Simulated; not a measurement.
## Li2O (Fm-3m): heat capacity C_V against temperature, fitted and tested on a withheld row

System: Li2O (Fm-3m), 2 Li and 1 O in the cell. Cell as run: a = 3.232, b = 3.232, c = 3.232 Å, angles 60.0, 60.0, 60.0°, 3 atoms. From the study “Li2O (Fm-3m): from the cell to its phonons”.

Method: DFT r2SCAN, scalar-relativistic, plane waves, PAW; PAW set soft_1. Settings shared by all rows: cutoff 500 eV, 8×8×8 k-mesh, 4×4×4 q-mesh, fixed occupations, PAW set soft 1. The program's warnings: phonon interpolation lacks quadrupole term. Without the field, the optical modes at Γ span 461 to 547 cm⁻¹. With the macroscopic field of the longitudinal modes the top of the zone-centre spectrum lies at 735 cm⁻¹, against 547 cm⁻¹ without it. These are harmonic frequencies at zero temperature: anharmonic shifts, linewidths and thermal expansion are left out.

Harmonic thermodynamic functions per atom, from the density of states. Interpolated from a 4×4×4 q mesh.

The table, with one value held back:

```csv
temperature (K),heat capacity C_V (J/mol-atom/K)
0,0.00
50,0.36
100,3.23
200,11.78
300,17.16
400,20.00
500,21.58
600,22.53
700,23.13
800,23.54
900,23.82
1000,?
```

**Question.** What heat capacity C_V should the row at temperature = 1000 K hold? Fit a suitable law to the other rows.

**Law.** At high temperature the harmonic heat capacity approaches 3R as C_V = 3R (1 − Θ²/20T²), a straight line in 1/T², with Θ the second-moment Debye temperature. Only rows above 0.85 × 3R are used. In symbols, C_V = c0 + c1 (10⁴/T²), with heat capacity C_V in J/mol-atom/K.

**Fit.** Least squares on 5 rows: the means are 0.0232314 for 10⁴/T² and 22.92 for the value; the sums about the means are Sxx = 4.8618e-4 and Sxy = -0.0393488. So c1 = Sxy/Sxx = -80.935 and c0 = 22.92 − c1 × 0.0232314 = 24.8002.

```csv
temperature (K),10⁴/T²,computed,fit,computed − fit
500,0.04,21.58,21.563,0.017
600,0.027778,22.53,22.552,-0.022
700,0.020408,23.13,23.148,-0.018
800,0.015625,23.54,23.536,0.004
900,0.012346,23.82,23.801,0.019
```

The intercept, 24.8, stands against 3R = 24.94 J/(mol K). From the slope, Θ = √(−20 × 10⁴ c1 / c0) = 808 K. The 1/T⁴ term that the line leaves out flattens the slope, so this Θ is somewhat low.

**Prediction.** At temperature = 1000 K, 10⁴/T² = 0.01, so the law predicts 23.991 J/mol-atom/K. The computed value is 24.03 J/mol-atom/K, 0.039 above the prediction (0.2 % of it). The row lies beyond the fitted rows, so this is an extrapolation. The miss is 2.3 times the rms residual of the fit, 0.017.

The run (DFPT phonons, r2SCAN, Li2O, 3 atoms, k-mesh 8×8×8, cutoff 500 eV, q-mesh 4×4×4) took 2.6 min on 4 threads of Arm Neoverse V1, shared host.

[Logs are printed without paths, hosts, clocks, repeated set-up lines and the standing remarks that a program may print on its own settings, such as how far it seeks lower states.]

[Hosts, paths, dates, database ids (printed as entryN), source tags and the programs' standing remarks are cut or masked in the printed files.]
